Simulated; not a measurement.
# GaCuSe2 (I-42d): bands and screening cutoff converge together

Aim: vary empty bands and screening cutoff apart and together in G0W0 on GaCuSe2 (I-42d).

Calculated with an electronic-structure code; G0W0 on PBE, plane waves, PAW; PAW set soft_1.

This is a report of a sequence of runs, with most program output left out.

In doubt: one-shot GW on d or f shells is unsure, so the values of those runs are not to be relied on.

### 1. The starting structure

Symmetry: I-42d, No. 122, tetragonal system. The conventional cell has a = 5.619 Å, b = 5.619 Å, c = 11.026 Å, α = 90.00°, β = 90.00°, γ = 90.00°. Nearest to Ga lie 4 Se at 2.42 Å. Nearest to Cu lie 4 Se at 2.42 Å. Se has 2 Ga at 2.42 Å and 2 Cu at 2.42 Å nearest. Farther neighbours and most contacts between anions are not listed.

The cell and positions come from the Crystallography Open Database and are kept as given unless a step says otherwise.

### 2. 139 empty bands, screening to 50 eV

Now the one-shot GW correction: screening in the RPA, then the self-energy of the levels asked for. This step takes PAW set soft_1 files.

input.yaml reads:

```yaml
crystal:
  lattice:
    - [-2.80955, 2.80955, 5.513]
    - [2.80955, -2.80955, 5.513]
    - [2.80955, 2.80955, -5.513]
  atoms:
    - { symbol: Ga, position: [0.5, 0.5, 0.0] }
    - { symbol: Ga, position: [0.25, 0.75, 0.5] }
    - { symbol: Cu, position: [0.0, 0.0, 0.0] }
    - { symbol: Cu, position: [0.75, 0.25, 0.5] }
    - { symbol: Se, position: [0.375, 0.37562, 0.50062] }
    - { symbol: Se, position: [0.62438, 0.125, 0.99938] }
    - { symbol: Se, position: [0.875, 0.87438, 0.49938] }
    - { symbol: Se, position: [0.12562, 0.625, 0.00062] }
kpoints:
  mp_grid: { grid: [4, 4, 4] }
hamiltonian:
  xc: pbe
  pseudopotentials: { kind: paw, paw: { folder: soft_1 } }
scf:
  occupations: { method: fixed }
gw:
  n_empty_bands: 139
  ecut_chi: 50
  qp_bands: [v2, c2]
  qp_kpoints: band_edges
  screening: { model: contour_deformation }
```

Started as:

```sh
$ dft run input.yaml --threads 2 --pin off --max-ram 92160MiB --backend cuda --events-out ev --progress --plain --runs-dir out --devices 1 --max-vram 13GiB
```

The job ended after 21 s (1 × NVIDIA H100 80GB HBM3 (shared by 6 runs) with 2 threads of AMD EPYC 7R13 (Zen 3), shared host; peak memory 1.4 GiB).

Numbers from this step:

```yaml
bands_summed: 203
rpa_eps_infinity_on_this_mesh_eigenvalues: 46.07, 46.07, 137.4
plane_waves_in_the_screening_matrix: 131
q_points_in_the_mesh: 64
g0w0_gap_on_the_mesh: 1.105 eV
k_of_the_valence_top: 0, 0, 0
k_of_the_conduction_bottom: 0, 0, 0
starting_gap_on_the_mesh: 0.2316 eV
z_at_the_valence_top: 0.6725
z_at_the_conduction_bottom: 0.7295
least_direct_g0w0_gap_on_the_computed_points: 1.105 eV
```

The gap on the mesh goes from 0.23 eV to 1.11 eV, a correction of +0.87 eV. The program marks an edge row as in doubt. Between the two edge states, bare exchange in place of the xc potential would open the gap by 8.64 eV, and correlation takes back 7.77 eV.

### 3. 726 empty bands, screening to 50 eV

Edit input.yaml of step 2 so:

```diff
@@ -22,3 +22,3 @@
 gw:
-  n_empty_bands: 139
+  n_empty_bands: 726
   ecut_chi: 50
```

Wall time 74 s (1 × NVIDIA H100 80GB HBM3 (shared by 6 runs) with 2 threads); peak memory 2.2 GiB; 1.8 min of CPU time.

Numbers from this step:

```
bands summed                                 : 790
RPA ε∞ on this mesh (eigenvalues)            : 46.14, 46.14, 137.5
plane waves in the screening matrix          : 131
G0W0 gap on the mesh                         : 1.038 eV
k of the valence top                         : 0, 0, 0
k of the conduction bottom                   : 0, 0, 0
starting gap on the mesh                     : 0.2316 eV
least direct G0W0 gap on the computed points : 1.038 eV
```

Against the run with 4×4×4 mesh, 139 empty bands, screening to 50 eV, PAW set soft_1 files, the gap moves by −0.07 eV.

### 4. 395 empty bands, screening to 100 eV

Bands and screening cutoff are moved together, since each hides the error of the other.

Edit input.yaml of step 3 so:

```diff
@@ -22,4 +22,4 @@
 gw:
-  n_empty_bands: 726
-  ecut_chi: 50
+  n_empty_bands: 395
+  ecut_chi: 100
   qp_bands: [v2, c2]
```

Run time: 51 s. Hardware: 1 × NVIDIA H100 80GB HBM3 (shared by 6 runs) with 2 threads; peak memory 2 GiB; 74 s of CPU time.

The G0W0 gap on the mesh is 0.795 eV.

### 5. 2053 empty bands, screening to 100 eV

Edit input.yaml of step 4 so:

```diff
@@ -22,3 +22,3 @@
 gw:
-  n_empty_bands: 395
+  n_empty_bands: 2053
   ecut_chi: 100
```

Run time: 8.5 min. Hardware: 1 × NVIDIA H100 80GB HBM3 (shared by 6 runs) with 2 threads; peak memory 5.8 GiB; 15 min of CPU time.

The G0W0 gap on the mesh is 0.727 eV.

### 6. 139 empty bands, screening to 150 eV

Edit input.yaml of step 5 so:

```diff
@@ -22,4 +22,4 @@
 gw:
-  n_empty_bands: 2053
-  ecut_chi: 100
+  n_empty_bands: 139
+  ecut_chi: 150
   qp_bands: [v2, c2]
```

Elapsed: 34 s, on 1 × NVIDIA H100 80GB HBM3 (shared by 6 runs) with 2 threads; peak memory 2.6 GiB; 43 s of CPU time.

The G0W0 gap on the mesh is 0.748 eV.

### 7. 726 empty bands, screening to 150 eV

Edit input.yaml of step 6 so:

```diff
@@ -22,3 +22,3 @@
 gw:
-  n_empty_bands: 139
+  n_empty_bands: 726
   ecut_chi: 150
```

The job ended after 88 s (1 × NVIDIA H100 80GB HBM3 (shared by 6 runs) with 2 threads; peak memory 3.3 GiB; 2.2 min of CPU time).

The G0W0 gap on the mesh is 0.694 eV.

### 8. 1289 empty bands, screening to 220 eV

Edit input.yaml of step 7 so:

```diff
@@ -22,4 +22,4 @@
 gw:
-  n_empty_bands: 726
-  ecut_chi: 150
+  n_empty_bands: 1289
+  ecut_chi: 220
   qp_bands: [v2, c2]
```

The job ended after 3.7 min (1 × NVIDIA H100 80GB HBM3 (shared by 6 runs) with 2 threads; peak memory 6.8 GiB).

The G0W0 gap on the mesh is 0.631 eV.

### 9. 395 empty bands, screening to 300 eV

Edit input.yaml of step 8 so:

```diff
@@ -22,4 +22,4 @@
 gw:
-  n_empty_bands: 1289
-  ecut_chi: 220
+  n_empty_bands: 395
+  ecut_chi: 300
   qp_bands: [v2, c2]
```

Run time: 2.1 min. Hardware: 1 × NVIDIA H100 80GB HBM3 (shared by 6 runs) with 2 threads; peak memory 12 GiB; 2.9 min of CPU time.

The G0W0 gap on the mesh is 0.674 eV.

### 10. The grid

Start PBE, 4×4×4 mesh. Times are wall times on 1 × NVIDIA H100 80GB HBM3 (shared by 6 runs) with 2 threads of AMD EPYC 7R13 (Zen 3), shared host, good to a factor of about two.

```
cutoff (eV)  plane waves at q = 0  bands summed  gap (eV)  Σc valence (eV)  Σc conduction (eV)     time
         50                   131           203     1.105             4.59               -3.18     21 s
         50                   131           790     1.038             4.47               -3.36     74 s
        100                   405           459     0.795             4.65               -3.43     51 s
        100                   405          2117     0.727             4.56               -3.58  8.5 min
        150                   727           203     0.748             4.95               -3.17     34 s
        150                   727           790     0.694             4.60               -3.57     88 s
        220                  1313          1353     0.631             4.56               -3.68  3.7 min
        300                  2055           459     0.674             4.75               -3.45  2.1 min
```

### 11. Summary of results

```json
{
 "203 bands, 50 eV": "1.105 eV",
 "790 bands, 50 eV": "1.038 eV",
 "459 bands, 100 eV": "0.795 eV",
 "2117 bands, 100 eV": "0.727 eV",
 "203 bands, 150 eV": "0.748 eV",
 "790 bands, 150 eV": "0.694 eV",
 "1353 bands, 220 eV": "0.631 eV",
 "459 bands, 300 eV": "0.674 eV",
 "estimated limit along the diagonal": "0.54 eV",
 "mesh and start": "4×4×4, PBE"
}
```

In words: At 50 eV, going from 203 to 790 bands moves the gap by −0.07 eV. At 100 eV, going from 459 to 2117 bands moves the gap by −0.07 eV. At 150 eV, going from 203 to 790 bands moves the gap by −0.05 eV. At 203 bands, raising the cutoff from 50 to 150 eV moves it by −0.36 eV. At 790 bands, raising the cutoff from 50 to 150 eV moves it by −0.34 eV. At 459 bands, raising the cutoff from 100 to 300 eV moves it by −0.12 eV. Along the diagonal, where both rise together, the two highest rungs point to 0.54 eV. Gaps are over the mesh's points; an edge off the mesh would be missed. A low cutoff hides what high bands add, so a band series at one cutoff can look settled before the gap is. The 4×4×4 mesh is coarse for this cell (its supercell is 27 Å along the shortest edge). The RPA ε∞ on it, from the PBE start, is 45.63 and 135.98; such meshes misread the long-range screening, most where the gap is narrow. The RPA ε∞ on this mesh reaches over 25; with a narrow direct gap a coarse mesh can overstate it, and the correction is then too small. A d shell, filled or nearly so, lies near the gap. One-shot GW converges very slowly in bands there, not always from below, and on a semilocal start the gap tends to come out low; starts rich in exact exchange can overshoot instead. The many-body steps are scalar-relativistic: spin-orbit coupling is not in them.

[Paths, hosts, dates, memory and timing lines, banners, echoed tables and standing remarks are left out of the program output.]

[Logs are printed without paths, hosts, clocks, repeated set-up lines and the standing remarks that a program may print on its own settings, such as how far it seeks lower states.]

[Runs of the session that timed out or met a known fault of the program may be left out.]

[Cells called generated may have been cut or substituted from an entry of the Crystallography Open Database or the Materials Project.]

[Hosts, paths, dates, database ids (printed as entryN), source tags and the programs' standing remarks are cut or masked in the printed files.]
